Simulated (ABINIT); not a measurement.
AgBr (Bromargyrite), treated twice.

Symmetry: Fm-3m, No. 225, cubic system. The conventional cell has a = 5.774 Å, b = 5.774 Å, c = 5.774 Å, α = 90.00°, β = 90.00°, γ = 90.00°. Nearest to Ag lie 6 Br at 2.89 Å. Br has 6 Ag at 2.89 Å nearest. Farther neighbours and most contacts between anions are not listed.

```cif
data_structure
_symmetry_space_group_name_H-M 'P 1'
_symmetry_Int_Tables_number 1
_cell_length_a 4.0832
_cell_length_b 4.0832
_cell_length_c 4.0832
_cell_angle_alpha 60.000
_cell_angle_beta 60.000
_cell_angle_gamma 60.000
_cell_volume 48.14
loop_
_atom_site_label
_atom_site_type_symbol
_atom_site_fract_x
_atom_site_fract_y
_atom_site_fract_z
_atom_site_occupancy
Ag1 Ag 0.00000 0.00000 0.00000 1
Br2 Br 0.50000 0.50000 0.50000 1
```

The cell and positions come from the Crystallography Open Database and are kept as given unless a step says otherwise.

The first (ABINIT, G0W0 on PBE, norm-conserving files, 6×6×6 mesh, 139 bands, screening to 176.9 eV, Godby-Needs plasmon pole) moved the gap on the mesh from 0.68 eV to 1.65 eV.

**Question.** What gap does the second give (ABINIT, one-shot COHSEX on PBE, norm-conserving files, 6×6×6 mesh, 139 bands, screening to 176.9 eV, static)?

2.30 eV, that is +0.66 eV from the first. The static limit lacks the factor Z and usually overshoots.

In the one-shot COHSEX run levels were corrected at 2 k points alone, so a gap called «on the mesh» is the least over those, and an edge elsewhere would be missed.

A d shell, filled or nearly so, lies near the gap. One-shot GW converges very slowly in bands there, not always from below, and on a semilocal start the gap tends to come out low; starts rich in exact exchange can overshoot instead.

Wall times in the study that this comes from, which may hold more runs than are used here (ABINIT, PBE, AgBr, 2 atoms, k-mesh 6×6×6, cutoff 37 Ha), all on 8 MPI ranks of Arm Neoverse V2, shared host:

| run | bands | screening cutoff | frequencies | wall time |
| --- | --- | --- | --- | --- |
| SCF | – | – | – | 6.2 s |
| states at fixed density | 330 | – | – | 59 s |
| screening | 139 | 6.5 Ha | plasmon pole | 2 min |
| G0W0 self-energy | 139 | 6.5 Ha | plasmon pole | 15 s |
| one-shot COHSEX self-energy | 139 | 6.5 Ha | – | 3.2 s |

Each time is that of one step. Some steps read the files of earlier runs, which need not all be listed here.

[Paths, hosts, dates, memory and timing lines, banners, echoed tables and standing remarks are left out of the program output.]

[Logs are printed without paths, hosts, clocks, repeated set-up lines and the standing remarks that a program may print on its own settings, such as how far it seeks lower states.]

[Runs of the session that timed out or met a known fault of the program may be left out.]

[Hosts, paths, dates, database ids (printed as entryN), source tags and the programs' standing remarks are cut or masked in the printed files.]

[G0W0 gaps are taken among the corrected bands and points alone; a level outside them can change the order at an edge.]

[Where the unnamed code stands beside ABINIT at settings called matched, ABINIT's density can come from a denser mesh and the files from another edition; pairs whose starting gaps differed by over 0.03 eV were left out, so agreement reads better than it is.]
